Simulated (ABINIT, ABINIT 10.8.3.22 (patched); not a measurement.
# LiHF2 (R-3m): changed settings of a GW run in ABINIT

A base run on LiHF2 (R-3m), then changed inputs.

Method: PBEsol and many-body steps on it, plane waves, in ABINIT 10.8.3.22 (patched build).

### Step 1. The starting structure

Symmetry: R-3m, No. 166, trigonal system. The conventional cell has a = 2.934 Å, b = 2.934 Å, c = 13.100 Å, α = 90.00°, β = 90.00°, γ = 120.00°. Nearest to Li lie 6 F at 1.99 Å. Nearest to H lie 2 F at 1.14 Å. Nearest to F lie 1 H at 1.14 Å and 3 Li at 1.99 Å. Farther neighbours and most contacts between anions are not listed.

The cell and positions are those that the Materials Project relaxed with its own functionals (PBE, PBE+U or r2SCAN), kept fixed.

### Step 2. Screening, 4×4×4 mesh, 19 bands, screening to 87.1 eV

This step: ABINIT 10.8.3.22 (patched build); RPA screening on PBEsol, plane waves, norm-conserving pseudopotentials.

The RPA dielectric matrix is built and inverted for each q.

File run.abi:

```
acell 3*1.0 Angstrom
rprim 
  1.466983587415 0.846963369091 4.366688724100
  -1.466983587415 0.846963369091 4.366688724100
  0.000000000000 -1.693926738182 4.366688724100
ntypat 3
znucl 3 1 9
natom 4
typat 1 2 3 3
xred 
  0.000000000000 0.000000000000 0.000000000000
  0.500000000000 0.500000000000 0.500000000000
  0.413301880000 0.413301880000 0.413301880000
  0.586698120000 0.586698120000 0.586698120000
pp_dirpath "pseudos"
pseudos "Li.upf, H.upf, F.upf"
ecut 36
ngkpt 4 4 4
nshiftk 1
shiftk 0 0 0
kptopt 1
chksymbreak 0
istwfk *1
occopt 1
irdwfk 1
optdriver 3
nband 19
ecuteps 3.2
inclvkb 2
awtr 1
symchi 1
indata_prefix "in"
outdata_prefix "out"
tmpdata_prefix "tmp"
```

Launch:

```bash
$ abinit run.abi > log
```

The program printed:

```text
.Version 10.8.3.22 of ABINIT. v10.8.2 released Aug 2026.

 Symmetries : space group R-3 m (#166); Bravais hR (rhombohedral)
[... echo of the input left out ...]
== DATASET  1 ==================================================================
-   mpi_nproc: 1, omp_nthreads: -1 (-1 if OMP is not activated)

--- !DatasetInfo
iteration_state: {dtset: 1, }
dimensions: {natom: 4, nkpt: 13, mband: 19, nsppol: 1, nspinor: 1, nspden: 1, mpw: 2290, }
cutoff_energies: {ecut:  36.0, pawecutdg:  -1.0, }
electrons: {nelect:   1.80000000E+01, charge:   0.00000000E+00, occopt:   1.00000000E+00, tsmear:   1.00000000E-02, }

 SCREENING: Calculation of the susceptibility and dielectric matrices

 Based on a program developped by R.W. Godby, V. Olevano, G. Onida, and L. Reining.
 Incorporated in ABINIT by V. Olevano, G.-M. Rignanese, and M. Torrent.
.Using double precision arithmetic ; gwpc =  8

[... cell and pseudopotentials left out ...]
--------------------------------------------------------------------------------

 ==== K-mesh for the wavefunctions ====
 Number of points in the irreducible wedge :    13
[... list of points left out ...]
 Together with 12 symmetry operations and time-reversal symmetry
 yields    64 points in the full Brillouin Zone.

 ==== Q-mesh for the screening function ====
 Number of points in the irreducible wedge :    13
[... list of points left out ...]
 Together with 12 symmetry operations and time-reversal symmetry
 yields    64 points in the full Brillouin Zone.

 setmesh: FFT mesh size selected  =    32x   32x   32
          total number of points  =        32768

 vcoul_init : cutoff-mode = AUXILIARY_FUNCTION
 q-points for optical limit:   1
     1)      0.000010    0.000020    0.000030

- screening: taking advantage of time-reversal symmetry
- Maximum band index for partially occupied states nbvw = 9
- Remaining bands to be divided among processors   nbcw = 10
- Number of bands treated by each node ~10

 Number of electrons calculated from density =   18.0000; Expected =   18.0000
 average of density, n =  0.081937
 r_s =    1.4283
 omega_plasma =   27.6119 [eV]

 calculating chi0 at frequencies [eV] :
  1    0.000000E+00    0.000000E+00
  2    0.000000E+00    2.761194E+01

--------------------------------------------------------------------------------
  q-point number  1        q = ( 0.000000, 0.000000, 0.000000) [r.l.u.]
--------------------------------------------------------------------------------
[... chi0 elements left out ...]
 For q-point:  0.000010 0.000020 0.000030
  dielectric constant =   1.8152
  dielectric constant without local fields =   1.8606

  Average fulfillment of the sum rule on Im[epsilon] for q-point    1 :     19.61  [%]
[... wings left out ...]
  q-point number  2        q = ( 0.250000, 0.000000, 0.000000) [r.l.u.]
--------------------------------------------------------------------------------
[... chi0 elements left out ...]
  Average fulfillment of the sum rule on Im[epsilon] for q-point    2 :     27.41  [%]

 [... 11 further q-points ...]
```

It took 21 s on 1 MPI rank of Arm Neoverse V1, shared host; peak memory 0.28 GiB.

This step gave:

```yaml
eps_infinity_with_local_fields_on_this_mesh_along_the_program_s_q_direction: 1.815
the_same_without_local_fields: 1.861
plasma_frequency: 27.61 eV
plane_waves_in_the_screening_matrix: 61
```

Local fields lower ε∞ by 2 %.

### Step 3. Base

The self-energy is evaluated for the states that the input lists, and the levels follow from it, in one-shot runs by the linearised quasiparticle equation.

This step: G0W0 on PBEsol, plane waves, norm-conserving pseudopotentials.

run.abi, as its differences from that of step 2:

```diff
@@ -25,8 +25,17 @@
 irdwfk 1
-optdriver 3
+optdriver 4
 nband 19
+gwcalctyp 0
+ecutsigx 36
+symsigma 1
+nkptgw 2
+kptgw 
+  0.5000000000 0.5000000000 0.5000000000
+  0.0000000000 0.0000000000 0.0000000000
+bdgw 
+  8 11
+  8 11
 ecuteps 3.2
-inclvkb 2
-awtr 1
-symchi 1
+irdscr 1
+ppmodel 1
 indata_prefix "in"
```

Launch:

```bash
$ abinit run.abi > log
```

The program printed:

```text
.Version 10.8.3.22 of ABINIT. v10.8.2 released Aug 2026.

 Symmetries : space group R-3 m (#166); Bravais hR (rhombohedral)
[... echo of the input left out ...]
== DATASET  1 ==================================================================
-   mpi_nproc: 1, omp_nthreads: -1 (-1 if OMP is not activated)

--- !DatasetInfo
iteration_state: {dtset: 1, }
dimensions: {natom: 4, nkpt: 13, mband: 19, nsppol: 1, nspinor: 1, nspden: 1, mpw: 2290, }
cutoff_energies: {ecut:  36.0, pawecutdg:  -1.0, }
electrons: {nelect:   1.80000000E+01, charge:   0.00000000E+00, occopt:   1.00000000E+00, tsmear:   1.00000000E-02, }

 SIGMA: Calculation of the GW corrections

 Based on a program developped by R.W. Godby, V. Olevano, G. Onida, and L. Reining.
 Incorporated in ABINIT by V. Olevano, G.-M. Rignanese, and M. Torrent.
.Using double precision arithmetic ; gwpc =  8

[... cell and pseudopotentials left out ...]
--------------------------------------------------------------------------------

 ==== K-mesh for the wavefunctions ====
 Number of points in the irreducible wedge :    13
[... list of points left out ...]
 Together with 12 symmetry operations and time-reversal symmetry
 yields    64 points in the full Brillouin Zone.

 ==== Q-mesh for screening function ====
 Number of points in the irreducible wedge :    13
[... list of points left out ...]
 Together with 12 symmetry operations and time-reversal symmetry
 yields    64 points in the full Brillouin Zone.

 vcoul_init : cutoff-mode = AUXILIARY_FUNCTION
 q-points for optical limit:   1
     1)      0.000010    0.000020    0.000030
 setmesh: FFT mesh size selected  =    48x   48x   48
          total number of points  =       110592

 Number of electrons calculated from density =   18.0000; Expected =   18.0000
 average of density, n =  0.081937
 r_s =    1.4283
 omega_plasma =   27.6119 [eV]

 === KS Band Gaps ===
  >>>> For spin  1
   Minimum direct gap =   8.5255 [eV], located at k-point      :   0.0000  0.0000  0.0000
   Fundamental gap    =   8.3220 [eV], Top of valence bands at :   0.5000  0.5000  0.5000
                                       Bottom of conduction at :   0.0000  0.0000  0.0000
 SIGMA fundamental parameters:
 PLASMON POLE MODEL  1
 number of plane-waves for SigmaX                 2267
 number of plane-waves for SigmaC and W             61
 number of plane-waves for wavefunctions          2267
 number of bands                                    19
 number of independent spin polarizations            1
 number of spinorial components                      1
 number of k-points in IBZ                          13
 number of q-points in IBZ                          13
 number of symmetry operations                      12
 number of k-points in BZ                           64
 number of q-points in BZ                           64
 number of frequencies for dSigma/dE                 9
 frequency step for dSigma/dE [eV]                0.25
 number of omega for Sigma on real axis              0
 max omega for Sigma on real axis  [eV]           0.00
 zcut for avoiding poles [eV]                     0.10

 EPSILON^-1 parameters (SCR file):
 dimension of the eps^-1 matrix on file             61
 dimension of the eps^-1 matrix used                61
 number of plane-waves for wavefunctions          2267
 number of bands                                    19
 number of q-points in IBZ                          13
 number of frequencies                               2
 number of real frequencies                          1
 number of imag frequencies                          1

 matrix elements of self-energy operator (all in [eV])

 Perturbative Calculation

--- !SelfEnergy_ee
iteration_state: {dtset: 1, }
kpoint     : [   0.500,    0.500,    0.500, ]
spin       : 1
KS_gap     :    9.278
QP_gap     :   14.350
Delta_QP_KS:    5.071
data: !SigmaeeData |
     Band     E0 <VxcDFT>   SigX SigC(E0)      Z dSigC/dE  Sig(E)    E-E0       E
        8  -2.446 -22.945 -31.053   4.792   0.833  -0.200 -25.708  -2.763  -5.209
        9  -2.446 -22.945 -31.053   4.792   0.833  -0.200 -25.708  -2.763  -5.209
       10   6.833  -9.952  -5.308  -2.092   0.904  -0.106  -7.644   2.308   9.140
       11   9.977 -11.963  -6.631  -2.261   0.897  -0.115  -9.210   2.753  12.729

--- !SelfEnergy_ee
iteration_state: {dtset: 1, }
kpoint     : [   0.000,    0.000,    0.000, ]
spin       : 1
KS_gap     :    8.525
QP_gap     :   13.549
Delta_QP_KS:    5.023
data: !SigmaeeData |
     Band     E0 <VxcDFT>   SigX SigC(E0)      Z dSigC/dE  Sig(E)    E-E0       E
        8  -2.649 -22.734 -30.902   4.800   0.833  -0.201 -25.538  -2.804  -5.453
        9  -2.649 -22.734 -30.902   4.800   0.833  -0.201 -25.538  -2.804  -5.453
       10   5.876 -10.592  -6.033  -2.106   0.905  -0.105  -8.373   2.220   8.096
       11  10.644  -8.961  -3.727  -2.269   0.908  -0.101  -6.269   2.692  13.336

== END DATASET(S) ==============================================================
================================================================================

 -outvars: echo values of variables after computation  --------
           etotal      0.0000000000E+00
            nband          19
             nkpt          13
          spgroup         166
 [... the other variables as echoed above ...]

 Calculation completed.
```

Run time: 4.4 s. Hardware: 1 MPI rank; peak memory 0.32 GiB.

Numbers from this step:

```
G0W0 gap on the points computed              : 13.30 eV
starting gap on the mesh                     : 8.322 eV
k of the valence top                         : 0.5, 0.5, 0.5
k of the conduction bottom                   : 0, 0, 0
Z at the valence top                         : 0.833
Z at the conduction bottom                   : 0.905
least direct G0W0 gap on the computed points : 13.55 eV
```

The gap on the mesh goes from 8.32 eV to 13.30 eV, a correction of +4.98 eV.

### Step 4. Scissors in G

run.abi, as its differences from that of step 3:

```diff
@@ -40,2 +40,3 @@
 ppmodel 1
+mbpt_sciss 1.0 eV
 indata_prefix "in"
```

Launch:

```bash
$ abinit run.abi > log
```

The program printed:

```text
.Version 10.8.3.22 of ABINIT. v10.8.2 released Aug 2026.

 Symmetries : space group R-3 m (#166); Bravais hR (rhombohedral)
[... echo of the input left out ...]
== DATASET  1 ==================================================================
-   mpi_nproc: 1, omp_nthreads: -1 (-1 if OMP is not activated)

--- !DatasetInfo
iteration_state: {dtset: 1, }
dimensions: {natom: 4, nkpt: 13, mband: 19, nsppol: 1, nspinor: 1, nspden: 1, mpw: 2290, }
cutoff_energies: {ecut:  36.0, pawecutdg:  -1.0, }
electrons: {nelect:   1.80000000E+01, charge:   0.00000000E+00, occopt:   1.00000000E+00, tsmear:   1.00000000E-02, }

 SIGMA: Calculation of the GW corrections

 Based on a program developped by R.W. Godby, V. Olevano, G. Onida, and L. Reining.
 Incorporated in ABINIT by V. Olevano, G.-M. Rignanese, and M. Torrent.
.Using double precision arithmetic ; gwpc =  8

[... cell and pseudopotentials left out ...]
--------------------------------------------------------------------------------

 ==== K-mesh for the wavefunctions ====
 Number of points in the irreducible wedge :    13
[... list of points left out ...]
 Together with 12 symmetry operations and time-reversal symmetry
 yields    64 points in the full Brillouin Zone.

 ==== Q-mesh for screening function ====
 Number of points in the irreducible wedge :    13
[... list of points left out ...]
 Together with 12 symmetry operations and time-reversal symmetry
 yields    64 points in the full Brillouin Zone.

 vcoul_init : cutoff-mode = AUXILIARY_FUNCTION
 q-points for optical limit:   1
     1)      0.000010    0.000020    0.000030
 setmesh: FFT mesh size selected  =    48x   48x   48
          total number of points  =       110592

 Number of electrons calculated from density =   18.0000; Expected =   18.0000
[...]
max omega for Sigma on real axis  [eV]           0.00
 zcut for avoiding poles [eV]                     0.10
 scissor energy [eV]                              1.00

 EPSILON^-1 parameters (SCR file):
 dimension of the eps^-1 matrix on file             61
 dimension of the eps^-1 matrix used                61
 number of plane-waves for wavefunctions          2267
 number of bands                                    19
 number of q-points in IBZ                          13
 number of frequencies                               2
 number of real frequencies                          1
 number of imag frequencies                          1

 matrix elements of self-energy operator (all in [eV])

 Perturbative Calculation

--- !SelfEnergy_ee
iteration_state: {dtset: 1, }
kpoint     : [   0.500,    0.500,    0.500, ]
spin       : 1
KS_gap     :    9.278
QP_gap     :   14.431
Delta_QP_KS:    5.152
data: !SigmaeeData |
     Band     E0 <VxcDFT>   SigX SigC(E0)      Z dSigC/dE  Sig(E)    E-E0       E
        8  -2.446 -22.945 -31.053   4.800   0.833  -0.200 -25.702  -2.757  -5.203
        9  -2.446 -22.945 -31.053   4.800   0.833  -0.200 -25.702  -2.757  -5.203
       10   6.833  -9.952  -5.308  -2.102   0.905  -0.106  -7.557   2.395   9.228
[...]
--- !SelfEnergy_ee
iteration_state: {dtset: 1, }
kpoint     : [   0.000,    0.000,    0.000, ]
spin       : 1
KS_gap     :    8.525
QP_gap     :   13.630
Delta_QP_KS:    5.104
data: !SigmaeeData |
     Band     E0 <VxcDFT>   SigX SigC(E0)      Z dSigC/dE  Sig(E)    E-E0       E
[...]
10   5.876 -10.592  -6.033  -2.116   0.905  -0.105  -8.286   2.306   8.183
       11  10.644  -8.961  -3.727  -2.273   0.908  -0.101  -6.180   2.780  13.425

== END DATASET(S) ==============================================================
================================================================================

 -outvars: echo values of variables after computation  --------
           etotal      0.0000000000E+00
            nband          19
             nkpt          13
          spgroup         166
 [... the other variables as echoed above ...]

 Calculation completed.
```

Wall time 4.5 s (1 MPI rank); peak memory 0.32 GiB.

Numbers from this step:

- G0W0 gap on the points computed: 13.39 eV
- starting gap on the mesh: 8.322 eV
- k of the valence top: 0.5, 0.5, 0.5
- k of the conduction bottom: 0, 0, 0
- Z at the valence top: 0.833
- Z at the conduction bottom: 0.905
- least direct G0W0 gap on the computed points: 13.63 eV

### Step 5. No symmetry in the self-energy

run.abi, as its differences from that of step 4:

```diff
@@ -29,3 +29,3 @@
 ecutsigx 36
-symsigma 1
+symsigma 0
 nkptgw 2
@@ -40,3 +40,2 @@
 ppmodel 1
-mbpt_sciss 1.0 eV
 indata_prefix "in"
```

Launch:

```bash
$ abinit run.abi > log
```

The program printed:

```text
.Version 10.8.3.22 of ABINIT. v10.8.2 released Aug 2026.

 Symmetries : space group R-3 m (#166); Bravais hR (rhombohedral)
[... echo of the input left out ...]
== DATASET  1 ==================================================================
-   mpi_nproc: 1, omp_nthreads: -1 (-1 if OMP is not activated)

--- !DatasetInfo
iteration_state: {dtset: 1, }
dimensions: {natom: 4, nkpt: 13, mband: 19, nsppol: 1, nspinor: 1, nspden: 1, mpw: 2290, }
cutoff_energies: {ecut:  36.0, pawecutdg:  -1.0, }
[...]
Band     E0 <VxcDFT>   SigX SigC(E0)      Z dSigC/dE  Sig(E)    E-E0       E
[...]
10   5.876 -10.592  -6.033  -2.106   0.905  -0.105  -8.373   2.220   8.096
       11  10.644  -8.961  -3.727  -2.269   0.908  -0.101  -6.269   2.692  13.336

== END DATASET(S) ==============================================================
================================================================================

 -outvars: echo values of variables after computation  --------
           etotal      0.0000000000E+00
            nband          19
             nkpt          13
          spgroup         166
 [... the other variables as echoed above ...]

 Calculation completed.
```

Run time: 15 s. Hardware: 1 MPI rank; peak memory 0.32 GiB.

This step gave:

```
G0W0 gap on the points computed              : 13.30 eV
starting gap on the mesh                     : 8.322 eV
k of the valence top                         : 0.5, 0.5, 0.5
k of the conduction bottom                   : 0, 0, 0
least direct G0W0 gap on the computed points : 13.55 eV
```

Against G0W0 in ABINIT (4×4×4 mesh, 19 bands, screening to 87.1 eV, Godby-Needs plasmon pole), the gap moves by −0.001 eV.

(Part 1 of 2 ends here.)

[Paths, hosts, dates, memory and timing lines, banners, echoed tables and standing remarks are left out of the program output.]

[Logs are printed without paths, hosts, clocks, repeated set-up lines and the standing remarks that a program may print on its own settings, such as how far it seeks lower states.]

[Runs of the session that timed out or met a known fault of the program may be left out.]

[Hosts, paths, dates, database ids (printed as entryN), source tags and the programs' standing remarks are cut or masked in the printed files.]

[G0W0 gaps are taken among the corrected bands and points alone; a level outside them can change the order at an edge.]

[Where the unnamed code stands beside ABINIT at settings called matched, ABINIT's density can come from a denser mesh and the files from another edition; pairs whose starting gaps differed by over 0.03 eV were left out, so agreement reads better than it is.]
